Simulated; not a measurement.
## NaFeO2: parallel and opposed starts

Does NaFeO2 prefer parallel or opposed moments?

Program: an electronic-structure code. Level of theory: PBE with U = 4.5 eV on Fe d; plane-wave spin-polarised DFT, collinear, PAW, self-consistent single point; PAW set soft_1. Results are calculated unless marked as measured.

Most raw output is cut from this account.

The database entry behind the starting cell differs from later determinations by our own check (an axis about 1.0 % short against later determinations), so it need not match the best structure at ambient conditions.

In doubt: couplings from runs with rigid moments are approximate, which bears on exchange couplings and what follows from them.

**1. Starting point**

Symmetry: R-3m, No. 166, trigonal system. The conventional cell has a = 3.019 Å, b = 3.019 Å, c = 15.934 Å, α = 90.00°, β = 90.00°, γ = 120.00°. Na has 6 O at 2.49 Å nearest. Fe has 6 O at 1.95 Å nearest. Nearest to O lie 3 Fe at 1.95 Å and 3 Na at 2.49 Å. Farther neighbours and most contacts between anions are not listed.

**2. Run 1 (ferro +)**

The first start has every moment pointing the same way.

Contents of input.yaml:

```yaml
crystal:
  lattice:
    - [1.5093688722, 0.8714345246, 5.311356463]
    - [-1.5093688722, 0.8714345246, 5.311356463]
    - [0.0, -1.7428690493, 5.311356463]
  atoms:
    - { symbol: Na, position: [0.0, 0.0, 0.0] }
    - { symbol: Fe, position: [0.5, 0.5, 0.5], spin: 4.0 }
    - { symbol: O, position: [0.778, 0.778, 0.778] }
    - { symbol: O, position: [0.222, 0.222, 0.222] }
magnetization:
  spin_polarized: true
kpoints:
  mp_grid: { grid: [10, 10, 10] }
hamiltonian:
  xc: pbe
  hubbard:
    sites: [{ species: Fe, l: d, u_eff: 4.5 }]
    projectors: ortho-atomic
  pseudopotentials: { kind: paw, paw: { folder: soft_1 } }
scf:
  occupations: { method: fermi_dirac, width: 0.05 }
checkpoint:
  write: ground.run
  compress: false
  write_wavefunctions: false
  write_every: 100000
```

Launch:

```sh
> dft run input.yaml --threads 4 --pin off --max-ram 8192MiB --backend cpu --events-out ev --progress --plain --runs-dir out
```

Elapsed: 4 s, on 4 threads of Intel Xeon Platinum 8488C (Sapphire Rapids), shared host; peak memory 0.53 GiB.

Site moment by atom:

| atom | site moment (μB) |
| --- | --- |
| Na1 | 0.01 |
| Fe2 | 3.89 |
| O3 | 0.30 |
| O4 | 0.30 |

The run ends ferromagnetic, with moments up to 3.89 μB.

**3. Run 2 (antiferro q=(0,1/2,1/2) +−)**

Wavevectors q are in fractions of the reciprocal vectors of the first cell as typed.

Now an order with opposed moments, at the same cutoff and smearing.

To compare like with like, the orbital state of the lowest run so far is carried over.

This order needs a doubled cell of 8 atoms.

Contents of input.yaml:

```yaml
crystal:
  lattice:
    - [1.5093688722, 0.8714345246, 5.311356463]
    - [-3.0187377444, 1.7428690492, 10.622712926]
    - [-1.5093688722, -0.8714345247, 10.622712926]
  atoms:
    - { symbol: Na, position: [0.0, 0.0, 0.0] }
    - { symbol: Na, position: [0.0, 0.5, 0.0] }
    - { symbol: Fe, position: [0.5, 0.0, 0.5], spin: 4.0 }
    - { symbol: Fe, position: [0.5, 0.5, 0.5], spin: -4.0 }
    - { symbol: O, position: [0.778, 0.0, 0.778] }
    - { symbol: O, position: [0.778, 0.5, 0.778] }
    - { symbol: O, position: [0.222, 0.0, 0.222] }
    - { symbol: O, position: [0.222, 0.5, 0.222] }
magnetization:
  spin_polarized: true
kpoints:
  mp_grid: { grid: [10, 5, 10] }
hamiltonian:
  xc: pbe
  hubbard:
    occupation_matrices:
      a1_more:
        matrix:
          - [0.9965, 0.0, 0.0, 0.0, 0.0]
          - [0.0, 0.9963, 0.0, 0.0, 0.0018]
          - [0.0, 0.0, 0.9963, 0.0018, 0.0]
          - [0.0, 0.0, 0.0018, 0.9959, 0.0]
          - [0.0, 0.0018, 0.0, 0.0, 0.9959]
      a1_less:
        matrix:
          - [0.0871, 0.0, 0.0, 0.0, 0.0]
          - [0.0, 0.2104, 0.0, 0.0, -0.1119]
          - [0.0, 0.0, 0.2104, -0.1119, 0.0]
          - [0.0, 0.0, -0.1119, 0.184, 0.0]
          - [0.0, -0.1119, 0.0, 0.0, 0.184]
    sites:
      - { site: 2, l: d, u_eff: 4.5, starting_ns: [{ spin: up, occupation_matrix: a1_more }, { spin: down, occupation_matrix: a1_less }] }
      - { site: 3, l: d, u_eff: 4.5, starting_ns: [{ spin: up, occupation_matrix: a1_less }, { spin: down, occupation_matrix: a1_more }] }
    projectors: ortho-atomic
  pseudopotentials: { kind: paw, paw: { folder: soft_1 } }
scf:
  occupations: { method: fermi_dirac, width: 0.05 }
  lower_state_search: "off"
checkpoint:
  write: ground.run
  compress: false
  write_wavefunctions: false
  write_every: 100000
```

The job ended after 10 s (4 threads; peak memory 1.2 GiB).

Site moment by atom:

| atom | site moment (μB) |
| --- | --- |
| Na1 | 0.01 |
| Na2 | -0.01 |
| Fe3 | 3.83 |
| Fe4 | -3.83 |
| O5 | -0.09 |
| O6 | 0.09 |
| O7 | -0.09 |
| O8 | 0.09 |

The run ends antiferromagnetic, with moments up to 3.83 μB, 25.7 meV an atom below the first run in free energy.

**4. Run 3 (antiferro q=(0,0,1/2) +−)**

The density is converged from the given moments; the state reached depends on that start.

To compare like with like, the orbital state of the lowest run so far is carried over.

This order needs a doubled cell of 8 atoms.

This run holds the same structure in another cell (b 11.180 → 5.590 Å, c 10.765 → 11.180 Å, α 15.7 → 31.3°, β 27.5 → 31.3°).

Contents of input.yaml:

```yaml
crystal:
  lattice:
    - [1.5093688722, 0.8714345246, 5.311356463]
    - [-1.5093688722, 0.8714345246, 5.311356463]
    - [0.0, -3.4857380986, 10.622712926]
  atoms:
    - { symbol: Na, position: [0.0, 0.0, 0.0] }
    - { symbol: Na, position: [0.0, 0.0, 0.5] }
    - { symbol: Fe, position: [0.5, 0.5, 0.25], spin: 4.0 }
    - { symbol: Fe, position: [0.5, 0.5, 0.75], spin: -4.0 }
    - { symbol: O, position: [0.778, 0.778, 0.389] }
    - { symbol: O, position: [0.778, 0.778, 0.889] }
    - { symbol: O, position: [0.222, 0.222, 0.111] }
    - { symbol: O, position: [0.222, 0.222, 0.611] }
magnetization:
  spin_polarized: true
kpoints:
  mp_grid: { grid: [10, 10, 5] }
hamiltonian:
  xc: pbe
  hubbard:
    occupation_matrices:
      a1_more:
        matrix:
          - [0.9959, 0.0001, 0.0001, 0.0001, 0.0001]
          - [0.0001, 0.9935, 0.001, -0.0004, 0.0036]
          - [0.0001, 0.001, 0.9924, 0.0042, -0.0004]
          - [0.0001, -0.0004, 0.0042, 0.9944, 0.0002]
          - [0.0001, 0.0036, -0.0004, 0.0002, 0.9946]
      a1_less:
        matrix:
          - [0.1071, -0.0047, -0.0027, -0.0043, -0.0074]
          - [-0.0047, 0.2143, -0.0105, -0.0029, -0.105]
          - [-0.0027, -0.0105, 0.2264, -0.1017, -0.0029]
          - [-0.0043, -0.0029, -0.1017, 0.1893, -0.0054]
          - [-0.0074, -0.105, -0.0029, -0.0054, 0.1831]
    sites:
      - { site: 2, l: d, u_eff: 4.5, starting_ns: [{ spin: up, occupation_matrix: a1_more }, { spin: down, occupation_matrix: a1_less }] }
      - { site: 3, l: d, u_eff: 4.5, starting_ns: [{ spin: up, occupation_matrix: a1_less }, { spin: down, occupation_matrix: a1_more }] }
    projectors: ortho-atomic
  pseudopotentials: { kind: paw, paw: { folder: soft_1 } }
scf:
  occupations: { method: fermi_dirac, width: 0.05 }
  lower_state_search: "off"
checkpoint:
  write: ground.run
  compress: false
  write_wavefunctions: false
  write_every: 100000
```

Elapsed: 15 s, on 4 threads; peak memory 1.6 GiB.

Site moment by atom:

| atom | site moment (μB) |
| --- | --- |
| Na1 | 0.00 |
| Na2 | 0.00 |
| Fe3 | 3.83 |
| Fe4 | -3.83 |
| O5 | 0.08 |
| O6 | -0.08 |
| O7 | 0.08 |
| O8 | -0.08 |

The run ends antiferromagnetic, with moments up to 3.83 μB, 25.9 meV an atom below the first run in free energy.

**5. Start 4: antiferro q=(1/2,1/2,1/2) +−**

A self-consistent run from these starting moments shows which magnetic state they lead to.

The shells start from the occupation matrices of the lowest run so far, in the hope that the orders share one orbital state.

The cell is doubled to 8 atoms to hold this order.

This run holds the same structure in another cell (a 5.590 → 11.180 Å, b 5.590 → 10.765 Å, c 11.180 → 10.765 Å, α 31.3 → 16.1°, β 31.3 → 15.7°, γ 31.3 → 15.7°).

Contents of input.yaml:

```yaml
crystal:
  lattice:
    - [3.0187377444, 1.7428690492, 10.622712926]
    - [0.0, 1.7428690492, 10.622712926]
    - [1.5093688722, -0.8714345247, 10.622712926]
  atoms:
    - { symbol: Na, position: [0.0, 0.0, 0.0] }
    - { symbol: Na, position: [0.5, 0.0, 0.0] }
    - { symbol: Fe, position: [0.75, 0.5, 0.5], spin: 4.0 }
    - { symbol: Fe, position: [0.25, 0.5, 0.5], spin: -4.0 }
    - { symbol: O, position: [0.611, 0.778, 0.778] }
    - { symbol: O, position: [0.111, 0.778, 0.778] }
    - { symbol: O, position: [0.889, 0.222, 0.222] }
    - { symbol: O, position: [0.389, 0.222, 0.222] }
magnetization:
  spin_polarized: true
kpoints:
  mp_grid: { grid: [5, 10, 10] }
hamiltonian:
  xc: pbe
  hubbard:
    occupation_matrices:
      a1_more:
        matrix:
          - [0.9959, 0.0, -0.0001, -0.0001, 0.0]
          - [0.0, 0.9919, 0.0, 0.0, 0.0044]
          - [-0.0001, 0.0, 0.9941, 0.0034, 0.0]
          - [-0.0001, 0.0, 0.0034, 0.9948, 0.0]
          - [0.0, 0.0044, 0.0, 0.0, 0.9942]
      a1_less:
        matrix:
          - [0.1071, 0.0, 0.0053, 0.0084, 0.0]
          - [0.0, 0.2324, 0.0, 0.0, -0.1002]
          - [0.0053, 0.0, 0.2082, -0.1067, 0.0]
          - [0.0084, 0.0, -0.1067, 0.1801, 0.0]
          - [0.0, -0.1002, 0.0, 0.0, 0.1926]
    sites:
      - { site: 2, l: d, u_eff: 4.5, starting_ns: [{ spin: up, occupation_matrix: a1_more }, { spin: down, occupation_matrix: a1_less }] }
      - { site: 3, l: d, u_eff: 4.5, starting_ns: [{ spin: up, occupation_matrix: a1_less }, { spin: down, occupation_matrix: a1_more }] }
    projectors: ortho-atomic
  pseudopotentials: { kind: paw, paw: { folder: soft_1 } }
scf:
  occupations: { method: fermi_dirac, width: 0.05 }
  lower_state_search: "off"
checkpoint:
  write: ground.run
  compress: false
  write_wavefunctions: false
  write_every: 100000
```

Elapsed: 7.6 s, on 4 threads; peak memory 1.1 GiB; 29 s of CPU time.

The run ends antiferromagnetic, with moments up to 3.89 μB, 0.428 meV an atom below the first run in free energy.

**6. Start 5: antiferro q=(0,1/2,1/2) +−**

The same order again, its shells started from the orbital state of the lowest run.

input.yaml, the sections that differ from step 5:

```yaml
crystal:
  lattice:
    - [1.5093688722, 0.8714345246, 5.311356463]
    - [-3.0187377444, 1.7428690492, 10.622712926]
    - [-1.5093688722, -0.8714345247, 10.622712926]
  atoms:
    - { symbol: Na, position: [0.0, 0.0, 0.0] }
    - { symbol: Na, position: [0.0, 0.5, 0.0] }
    - { symbol: Fe, position: [0.5, 0.0, 0.5], spin: 4.0 }
    - { symbol: Fe, position: [0.5, 0.5, 0.5], spin: -4.0 }
    - { symbol: O, position: [0.778, 0.0, 0.778] }
    - { symbol: O, position: [0.778, 0.5, 0.778] }
    - { symbol: O, position: [0.222, 0.0, 0.222] }
    - { symbol: O, position: [0.222, 0.5, 0.222] }
kpoints:
  mp_grid: { grid: [10, 5, 10] }
# magnetization, hamiltonian, scf, checkpoint: as in step 5
```

It took 15 s on 4 threads; peak memory 1.6 GiB.

The run ends antiferromagnetic, with moments up to 3.83 μB, 25.7 meV an atom below the first run in free energy.

It ends on the same state as the earlier run of this order.

**7. Start 6: ferro +**

The same order again, its shells started from the orbital state of the lowest run.

Contents of input.yaml:

```yaml
crystal:
  lattice:
    - [1.5093688722, 0.8714345246, 5.311356463]
    - [-1.5093688722, 0.8714345246, 5.311356463]
    - [0.0, -1.7428690493, 5.311356463]
  atoms:
    - { symbol: Na, position: [0.0, 0.0, 0.0] }
    - { symbol: Fe, position: [0.5, 0.5, 0.5], spin: 4.0 }
    - { symbol: O, position: [0.778, 0.778, 0.778] }
    - { symbol: O, position: [0.222, 0.222, 0.222] }
magnetization:
  spin_polarized: true
kpoints:
  mp_grid: { grid: [10, 10, 10] }
hamiltonian:
  xc: pbe
  hubbard:
    occupation_matrices:
      a1_more:
        matrix:
          - [0.9959, 0.0, -0.0001, -0.0001, 0.0]
          - [0.0, 0.9919, 0.0, 0.0, 0.0044]
          - [-0.0001, 0.0, 0.9941, 0.0034, 0.0]
          - [-0.0001, 0.0, 0.0034, 0.9948, 0.0]
          - [0.0, 0.0044, 0.0, 0.0, 0.9942]
      a1_less:
        matrix:
          - [0.1071, 0.0, 0.0053, 0.0084, 0.0]
          - [0.0, 0.2324, 0.0, 0.0, -0.1002]
          - [0.0053, 0.0, 0.2082, -0.1067, 0.0]
          - [0.0084, 0.0, -0.1067, 0.1801, 0.0]
          - [0.0, -0.1002, 0.0, 0.0, 0.1926]
    sites:
      - { site: 1, l: d, u_eff: 4.5, starting_ns: [{ spin: up, occupation_matrix: a1_more }, { spin: down, occupation_matrix: a1_less }] }
    projectors: ortho-atomic
  pseudopotentials: { kind: paw, paw: { folder: soft_1 } }
scf:
  occupations: { method: fermi_dirac, width: 0.05 }
  lower_state_search: "off"
checkpoint:
  write: ground.run
  compress: false
  write_wavefunctions: false
  write_every: 100000
```

Elapsed: 8.8 s, on 4 threads; peak memory 0.77 GiB.

The run ends ferromagnetic, with moments up to 3.89 μB.

It ends on the same state as the earlier run of this order.

**8. Energies of the orders**

Lowest of the starts tried; no proof of the ground state. Ranking, by row:

| typed order | final state | order kept | energy over the lowest (meV an atom) | energy (meV a magnetic atom) | largest moment (μB) | net moment (μB a cell) | atoms |
| --- | --- | --- | --- | --- | --- | --- | --- |
| antiferro q=(0,0,1/2) +- | antiferromagnetic | yes | 0 | 0 | 3.829 | 0 | 8 |
| antiferro q=(0,1/2,1/2) +- | antiferromagnetic | yes | 0.215 | 0.859 | 3.829 | 0 | 8 |
| antiferro q=(1/2,1/2,1/2) +- | antiferromagnetic | yes | 25.49 | 101.9 | 3.888 | 0 | 8 |
| ferro + | ferromagnetic | yes | 25.91 | 103.7 | 3.888 | 5 | 4 |

**9. Against a Heisenberg model**

Couplings from a run on the lowest state (rigid moments), the nearest shells, then any above a tenth of the largest J:

| pair | distance (Å) | mean J (meV) | range within the shell (meV) |
| --- | --- | --- | --- |
| Fe–Fe | 3.02 | -17.7 | 0.44 |
| Fe–Fe | 5.23 | -0.621 | 0.14 |
| Fe–Fe | 5.59 | -0.0177 | 0 |
| Fe–Fe | 6.04 | -1.04 | 0.080 |
| Fe–Fe | 6.35 | -0.113 | 0 |
| Fe–Fe | 7.03 | -0.0371 | 0 |
| Fe–Fe | 7.99 | 0.00295 | 0.035 |
| Fe–Fe | 8.23 | -0.00719 | 0 |

With E = −Σ J e·e over ordered pairs, summed pair by pair out to 11.58 Å, the orders cost (meV a magnetic atom):

| typed order | self-consistent | from the couplings |
| --- | --- | --- |
| antiferro q=(0,0,1/2) +- | 0.0 | 0.0 |
| antiferro q=(0,1/2,1/2) +- | 0.9 | 3.1 |
| antiferro q=(1/2,1/2,1/2) +- | 101.9 | 146.8 |
| ferro + | 103.7 | 149.5 |

**10. Results**

```yaml
lowest_state_found: antiferromagnetic (typed antiferro q=(0,0,1/2) +−)
largest_site_moment_in_that_state: 3.83 μB
net_moment_a_cell_in_that_state: 0 μB
next_state: antiferromagnetic, 0.859 meV a magnetic atom higher
```

In words: Of the runs that finished, the antiferromagnetic state from the start «antiferro q=(0,0,1/2) +−» lies lowest, with moments up to 3.83 μB, 0.86 meV a magnetic atom below the next, another antiferromagnetic state. The two lowest states lie so close that the mesh, the functional or spin–orbit coupling could swap them. The moments on Fe change by no more than 2 % between the orders, so they keep their size. A coupling run on the lowest state with moments reads a negative rotation (-39 meV a cell at q = (0.14, -0.14, 0.00) of its cell, a point of a coarse mesh), so another order, collinear or not, may lie lower; for orders in the ranking the self-consistent energies outweigh this reading. The couplings rank the orders as the self-consistent runs do; the largest miss is 45.8 meV, on an order at 104 meV.

Caveats: Only 4 distinct collinear end states were compared; further patterns, canted and longer-period orders are not in the ranking. The cell is a database entry; whether it is the phase that this substance takes at low temperature was not checked, so the results belong to this structure alone. The program's own search for lower states was off in the run that this rests on.

[Logs and program files are shortened in this print: banners, set-up blocks, solver, clock and traceback lines can be left out without a mark of their own.]

[Logs are printed without paths, hosts, clocks, repeated set-up lines and the standing remarks that a program may print on its own settings, such as how far it seeks lower states.]

[Hosts, paths, dates, database ids (printed as entryN), source tags and the programs' standing remarks are cut or masked in the printed files.]

[Where a cell is said to come from a database of computed structures, the database is the Materials Project.]
